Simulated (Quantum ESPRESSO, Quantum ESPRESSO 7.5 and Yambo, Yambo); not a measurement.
## SnS2 (Berndtite-2T): G0W0 on several meshes in Yambo

How does the mesh move the gap of SnS2 (Berndtite-2T)?

Method: PBE and many-body steps on it, plane waves, in Quantum ESPRESSO 7.5 and Yambo 5.3.0.

The database entry behind the starting cell differs from later determinations by our own check (c about 0.5 % short), so it need not match the best structure at ambient conditions.

### 1. The starting structure

Symmetry: P-3m1, No. 164, trigonal system. The conventional cell has a = 3.639 Å, b = 3.639 Å, c = 5.868 Å, α = 90.00°, β = 90.00°, γ = 120.00°. Sn has 6 S at 2.56 Å nearest. S has 3 Sn at 2.56 Å nearest. Farther neighbours and most contacts between anions are not listed.

The cell and positions come from the Crystallography Open Database and are kept as given unless a step says otherwise.

### 2. Empty states on the mesh, 6×6×4 mesh, 217 bands

This step: Quantum ESPRESSO 7.5; DFT, PBE, plane waves, norm-conserving pseudopotentials.

The sums over transitions need many empty states on a uniform mesh; this step solves for them.

pw.in reads:

```
&control
  calculation = 'nscf'
  prefix = 'x'
  outdir = 'o'
  pseudo_dir = 'pseudo'
/
&system
  ibrav = 0
  nat = 3
  ntyp = 2
  ecutwfc = 84.0
  nbnd = 217
  force_symmorphic = .true.
/
&electrons
  conv_thr = 1e-9
  electron_maxstep = 80
  diago_full_acc = .true.
  diago_thr_init = 5e-6
/
ATOMIC_SPECIES
  Sn 118.71 Sn.upf
  S 32.06 S.upf
CELL_PARAMETERS angstrom
  3.6390000000 -0.0000000000 0.0000000000
  -1.8195000000 3.1514664444 0.0000000000
  0.0000000000 0.0000000000 5.8680000000
ATOMIC_POSITIONS crystal
  Sn 0.0000000000 0.0000000000 0.0000000000
  S 0.3333333333 0.6666666667 0.2500000000
  S 0.6666666667 0.3333333333 0.7500000000
K_POINTS automatic
  6 6 4 0 0 0
```

Started as:

```bash
OMP_NUM_THREADS=1 mpirun -n 8 pw.x -nk 4 -in pw.in > pw.out
```

Log:

```text
Program PWSCF v.7.5 starts

     This program is part of the open-source Quantum ESPRESSO suite
     for quantum simulation of materials; please cite
         "P. Giannozzi et al., J. Phys.:Condens. Matter 21 395502 (2009);
         "P. Giannozzi et al., J. Phys.:Condens. Matter 29 465901 (2017);
         "P. Giannozzi et al., J. Chem. Phys. 152 154105 (2020);
     in publications or presentations arising from this work. More details at

     Atomic positions and unit cell read from directory:
     o/x.save/

     Message from routine setup:
[...]
117.9010

          k = 0.0000 0.0000-0.3101 (  5900 PWs)   bands (ev):

[...]
52.2353  52.3344  52.3344  54.1516  54.1516  54.4842  55.1352  55.9137
     [... 16 further rows ...]
   114.7738 114.7738 114.8073 115.1768 115.1768 115.2605 115.7952 116.0633
   117.0809

          k = 0.0000 0.1925 0.0000 (  5881 PWs)   bands (ev):

     [... further k-points ...]

     highest occupied, lowest unoccupied level (ev):     7.5815    9.0421

     XML data file, pseudopotentials, collected wavefunctions

=------------------------------------------------------------------------------=
   JOB DONE.
=------------------------------------------------------------------------------=
```

Wall time 40 s (8 MPI ranks of AMD EPYC 7R43, shared host); peak memory 0.93 GiB; 5.3 min of CPU time.

Numbers from this step:

```yaml
gap: 1.461 eV
k_of_the_valence_top: 0, 0, 0
k_of_the_conduction_bottom: 0, -0.5, 0.25
least_direct_gap: 1.946 eV
k_points_computed: 24
lowest_point_of_the_top_converged_band_above_the_valence_top: 109.4994 eV
```

On this mesh the gap is 1.461 eV.

The density comes from a self-consistent run that is not shown.

### 3. Conversion and set-up

This step: Yambo 5.3.0; conversion and set-up on PBE, plane waves, norm-conserving pseudopotentials.

The states are converted to the many-body program's format and the q mesh is built.

Started as:

```bash
(cd o/x.save; p2y > p2y.log; mv SAVE ../..); yambo > setup.log
```

Log:

```text
 Yambo, version 5.3.0

 [02] CORE Variables Setup
 =========================

  [02.01] Unit cells
  ==================

  Cell kind             :  HCP
  Atoms in the cell     :  Sn  S
  number of Sn atoms    :  1
  number of S  atoms    :  2

  List of atomic masses
  Mass of Sn    :  118.7100
  Mass of S     :  32.06000

  List of atomic coordinates    : [cc]
  Sn1       :  0.000000  0.000000  0.000000  order 1
  S1       : -0.34384E-09   3.9703       2.7722      order 2
  S2       :  3.438357  1.985136  8.316685  order 3

[...]
Q [ 1]         [rlu]:  0.000000  0.000000  0.000000
 Q [ 2]         [rlu]:  0.000000  0.000000  0.250000
 Q [ 3]         [rlu]:  0.000000  0.000000 -0.500000
[...]
Q [ 8]         [rlu]: -0.28299E-16  0.33333      0.25000
 Q [ 9]         [rlu]: -0.28299E-16  0.33333     -0.50000
 Q [10]         [rlu]:  0.42449E-16 -0.50000       0.0000
     [... 12 further rows ...]
 Q [23]         [rlu]: -0.28299E-16  0.33333     -0.25000
 Q [24]         [rlu]: -0.166667  0.500000 -0.250000

  [03.01] X indexes
  =================

   [03.01.01] Sigma indexes
   ========================

 [06] Game Over & Game summary
```

### 4. 6×6×4

Now the one-shot GW correction: screening in the RPA, then the self-energy of the levels asked for.

This step: G0W0 on PBE, plane waves, norm-conserving pseudopotentials.

gw2.in reads:

```
HF_and_locXC
gw0
dyson
ppa
em1d
rim_cut
RandQpts= 1000000
RandGvec= 1 RL
EXXRLvcs= 84 Ry
VXCRLvcs= 336 Ry
Chimod= "HARTREE"
% BndsRnXp
 1 | 98 |
%
NGsBlkXp= 9 Ry
% LongDrXp
 1 | 1 | 1 |
%
% GbndRnge
 1 | 98 |
%
DysSolver= "n"
ExtendOut
PPAPntXp= 27.21138 eV
% QPkrange
 1 | 1 | 16 | 19 |
 11 | 11 | 16 | 19 |
%
```

Started as:

```bash
OMP_NUM_THREADS=1 mpirun -n 8 yambo -F gw2.in -J gw2 -C gw2 > gw2.log
```

Log:

```text
 Yambo, version 5.3.0

 [02] CORE Variables Setup
 =========================

  [... cell, symmetries and grids as in the set-up ...]

  [02.05] Energies & Occupations
  ==============================

  [X] === General ===
  [X] Electronic Temperature                        :  0.000000  0.000000 [eV K]
  [X] Bosonic    Temperature                        :  0.000000  0.000000 [eV K]
  [X] Finite Temperature mode                       : no
  [X] El. density                                   :  0.50524E+24 [cm-3]
  [X] Fermi Level                                   :  7.581525 [eV]

  [X] === Gaps and Widths ===
  [X] Conduction Band Min                           :  1.460547 [eV]
  [X] Valence Band Max                              :  0.000000 [eV]
  [X] Filled Bands                                  :  17
  [X] Empty Bands                                   :   18  217
  [X] Direct Gap                                    :  1.945998 [eV]
  [X] Direct Gap localized at k                     :  11
  [X] Indirect Gap                                  :  1.460547 [eV]
  [X] Indirect Gap between kpts                     :   1  11
  [X] Last valence band width                       :  1.432691 [eV]
  [X] 1st conduction band width                     :  1.663301 [eV]

 [03] Transferred momenta grid and indexing
 ==========================================

 IBZ Q-points                                      :  24
 BZ  Q-points                                      :  144

 K/Q-points units:
 rlu = crystal or reduced units; cc = cartesian coordinates; iku = interal k-units

 Q [ 1]         [rlu]:  0.000000  0.000000  0.000000
 Q [ 2]         [rlu]:  0.000000  0.000000  0.250000
 Q [ 3]         [rlu]:  0.000000  0.000000 -0.500000
 Q [ 4]         [rlu]: -0.14150E-16  0.16667       0.0000
 Q [ 5]         [rlu]: -0.14150E-16  0.16667      0.25000
 Q [ 6]         [rlu]: -0.14150E-16  0.16667     -0.50000
 Q [ 7]         [rlu]: -0.28299E-16  0.33333       0.0000
 Q [ 8]         [rlu]: -0.28299E-16  0.33333      0.25000
 Q [ 9]         [rlu]: -0.28299E-16  0.33333     -0.50000
 Q [10]         [rlu]:  0.42449E-16 -0.50000       0.0000
     [... 12 further rows ...]
 Q [23]         [rlu]: -0.28299E-16  0.33333     -0.25000
 Q [24]         [rlu]: -0.166667  0.500000 -0.250000

 [04] Coloumb potential Random Integration (RIM)
 ===============================================

  [04.01] RIM initialization
  ==========================

  * Diagonal components only detected *

  8 x (sBL volume)        :  0.030345 [a.u.]
  sBZ random points       :  1000000
  Points outside the sBZ  :   7994252
  RL volume               :  0.546208 [a.u.]
  Integrated volume       :  0.546601 [a.u.]

  [04.02] RIM integrals
  =====================

  Gamma point sphere radius             :  0.056578 [a.u.]
  Points outside the sphere             :   799585
  [Int_sBZ(q=0) 1/q^2]*(Vol_sBZ)^(-1/3) =:  7.695732
                                 should be <:  7.795600

  Summary of Coulomb integrals for non-metallic bands |Q|[au] RIM/Bare

  Q [1] 0.100000E-4 0.987189 * Q [2] 0.141655 0.994503
  Q [4] 0.175840 1.082963 * Q [22] 0.225800 1.046350
  Q [5] 0.225800 1.044744 * Q [3] 0.283309 1.007194
  Q [13] 0.304563 1.028943 * Q [6] 0.333442 1.013090
  Q [14] 0.335894 1.021630 * Q [7] 0.351680 1.021793
  Q [23] 0.379137 1.017847 * Q [8] 0.379137 1.017330
[...]
Q [18] 0.544703 1.008181 * Q [11] 0.546207 1.009037
  Q [12] 0.598783 1.007100 * Q [19] 0.609127 1.007694
  Q [20] 0.625381 1.007025 * Q [21] 0.671788 1.005922

 [WARNING] [Xp] User bands 1-98 break level degeneracy

 [05] Dipoles
 ============

  [05.01] Setup: observables and procedures
  =========================================

  [WARNING] [x,Vnl] slows the Dipoles computation. To neglect it rename the ns.kb_pp file

 [06] Dynamic Dielectric Matrix (PPA)
 ====================================

 [SLK-Inversion]  Pools        :  2
 [SLK-Inversion]  BLACS grid   :  2  2

 [WR./gw2//ndb.pp]---------------------------------------------------------------
  Brillouin Zone Q/K grids (IBZ/BZ)                :   24  144   24  144
  RL vectors                                       :   7307 [WF]
  Coulomb cutoff potential                         : none
  Electronic Temperature                           :  0.000000 [K]
  Bosonic    Temperature                           :  0.000000 [K]
  PPA    diel. fun.  energies                      : Perdew, Burke & Ernzerhof(X)+Perdew, Burke & Ernzerhof(C)
  wavefunctions                                    : Perdew, Burke & Ernzerhof(X)+Perdew, Burke & Ernzerhof(C)
  Global Gauge                                     : length
  X matrix size                                    :  221
  X band range                                     :    1   98
  X e/h energy range                               : -1.000000 -1.000000 [eV]
  X Time ordering                                  : R
  X Hxc Kernel                                     : HARTREE
  X Drude frequency                                :  0.000000  0.000000
  X poles                                          :  100.0000 [o/o]
  RL vectors in the sum                            :   7307
  [r,Vnl] included                                 : yes
  Field direction                                  :  0.577350E-5  0.577350E-5  0.577350E-5
  BZ energy Double Grid                            : no
  BZ energy DbGd points                            : 0
  BZ Q point size factor                           : -1.000000
  X Optical Averaged directions                    : none

 [07] Local Exchange-Correlation + Non-Local Fock
 ================================================

 [VXC] Plane waves :   47183
 [EXS] Plane waves :   5895

 QP @ state[ 1 ] K range:  1  1
 QP @ state[ 1 ] b range:  16  19
 QP @ state[ 2 ] K range:  11  11
 QP @ state[ 2 ] b range:  16  19

 [xc] Functional : Perdew, Burke & Ernzerhof(X)+Perdew, Burke & Ernzerhof(C)
 [xc] LIBXC used to calculate xc functional
  PP Number of Atomic Species                      :  2
  NLCC RL compoments                               :   47183
  PP Number of Atomic Species                      :  2
  NLCC RL compoments                               :   47183

 [xc] E_xc :  -22.39318 [Ha]
      E_xc :  -44.78637 [Ry]

  Local XC kind (lXC) : Perdew, Burke & Ernzerhof(X)+Perdew, Burke & Ernzerhof(C)
  Non-Local XC kind (nlXC) : Hartree-Fock

  Corrections @ K [1] :  [eV]
 <16|nlXC|16> = -16.15252  0.96460E-17 <16|lXC|16> = -13.65703  0.000000
 <17|nlXC|17> = -16.29551  0.54443E-17 <17|lXC|17> = -13.51834 -0.47204E-16
 <18|nlXC|18> = -9.435944  0.56519E-18 <18|lXC|18> = -13.12503  0.000000
 <19|nlXC|19> = -6.686185 -0.90128E-18 <19|lXC|19> = -10.99499 -0.75527E-15

  Corrections @ K [11] :  [eV]
 <16|nlXC|16> = -15.93124  0.33800E-17 <16|lXC|16> = -12.98298  0.000000
 <17|nlXC|17> = -16.09175 -0.15421E-16 <17|lXC|17> = -13.46680  0.37763E-15
 <18|nlXC|18> = -9.125205  0.10762E-17 <18|lXC|18> = -12.61169 -0.23602E-16
 <19|nlXC|19> = -6.365579  0.17014E-17 <19|lXC|19> = -10.77225  0.000000

 [08] Dyson equation: Newton solver
 ==================================

  [08.01] G0W0 (W PPA)
  ====================

  [  GW  ] Bands range     :    1   98
  [GW/PPA] G damping       :  0.100000 [eV]

  QP @ state[ 1 ] K range:  1  1
  QP @ state[ 1 ] b range:  16  19
  QP @ state[ 2 ] K range:  11  11
  QP @ state[ 2 ] b range:  16  19

   Sc/G bands                                       :    1   98
   Sc/G damping                                     :  0.100000 ev
   Sc bands terminator                              : no
   Sx RL components                                 :   5895

   QP @ state[ 1 ] K range                          :  1  1
   QP @ state[ 1 ] b range                          :  16  19
   QP @ state[ 2 ] K range                          :  11  11
   QP @ state[ 2 ] b range                          :  16  19
   GF energies kind                                 : Perdew, Burke & Ernzerhof(X)+Perdew, Burke & Ernzerhof(C)
   GF WF`s kind                                     : Perdew, Burke & Ernzerhof(X)+Perdew, Burke & Ernzerhof(C)
   Xs energies kind                                 : Perdew, Burke & Ernzerhof(X)+Perdew, Burke & Ernzerhof(C)
   Xs WF`s kind                                     : Perdew, Burke & Ernzerhof(X)+Perdew, Burke & Ernzerhof(C)

 [11] Game Over & Game summary
```

This step gave:

```
G0W0 gap on the points computed              : 2.442 eV
starting gap on the mesh                     : 1.461 eV
k of the valence top                         : 0, 0, 0
k of the conduction bottom                   : 0, -0.5, 0.25
least direct G0W0 gap on the computed points : 2.895 eV
Z at the valence top                         : 0.7724
Z at the conduction bottom                   : 0.8005
```

The gap on the mesh goes from 1.46 eV to 2.44 eV, a correction of +0.98 eV.

### 5. Empty states on the mesh, 3×3×2 mesh, 98 bands

This step: Quantum ESPRESSO 7.5; DFT, PBE, plane waves, norm-conserving pseudopotentials.

pw.in, as its differences from that of step 2:

```diff
@@ -11,3 +11,3 @@
   ecutwfc = 84.0
-  nbnd = 217
+  nbnd = 98
   force_symmorphic = .true.
@@ -32,2 +32,2 @@
 K_POINTS automatic
-  6 6 4 0 0 0
+  3 3 2 0 0 0
```

Started as:

```bash
OMP_NUM_THREADS=1 mpirun -n 8 pw.x -nk 4 -in pw.in > pw.out
```

Log:

```text
[banner, memory and clock lines left out]
Program PWSCF v.7.5 starts

     Atomic positions and unit cell read from directory:
     o/x.save/

     Message from routine setup:
     using ibrav=0 with symmetry is DISCOURAGED, use correct ibrav instead

     bravais-lattice index     =            0
     lattice parameter (alat)  =       6.8767  a.u.
     unit-cell volume          =     454.1313 (a.u.)^3
     number of atoms/cell      =            3
     number of atomic types    =            2
     number of electrons       =        34.00
[...]
63.5818  64.2800

          k = 0.0000 0.0000-0.3101 (  5900 PWs)   bands (ev):

[...]
64.7080  65.1965

          k = 0.0000 0.3849 0.0000 (  5896 PWs)   bands (ev):

[...]
55.5852  56.6679  57.8190  58.1637  58.8485  59.3361  59.6140  60.1113
    60.6452  61.1181  61.6228  61.9784  62.8293  63.8823  64.4718  65.3483
    65.4078  65.6553

          k = 0.0000 0.3849-0.3101 (  5900 PWs)   bands (ev):

     [... further k-points ...]

     highest occupied, lowest unoccupied level (ev):     7.5815    9.4848

     XML data file, pseudopotentials, collected wavefunctions
```

Run time: 9.7 s. Hardware: 8 MPI ranks; peak memory 0.65 GiB.

This step gave:

| Item | Value |
| --- | --- |
| gap | 1.903 eV |
| k of the valence top | 0, 0, 0 |
| k of the conduction bottom | 0, 0.3333, -0.5 |
| least direct gap | 1.967 eV |
| k points computed | 6 |
| lowest point of the top converged band, above the valence top | 56.6985 eV |

On this mesh the gap is 1.903 eV.

[end of part 1 of 2]

[Paths, hosts, dates, memory and timing lines, banners, echoed tables and standing remarks are left out of the program output.]

[Logs are printed without paths, hosts, clocks, repeated set-up lines and the standing remarks that a program may print on its own settings, such as how far it seeks lower states.]

[Runs of the session that timed out or met a known fault of the program may be left out.]

[Hosts, paths, dates, database ids (printed as entryN), source tags and the programs' standing remarks are cut or masked in the printed files.]
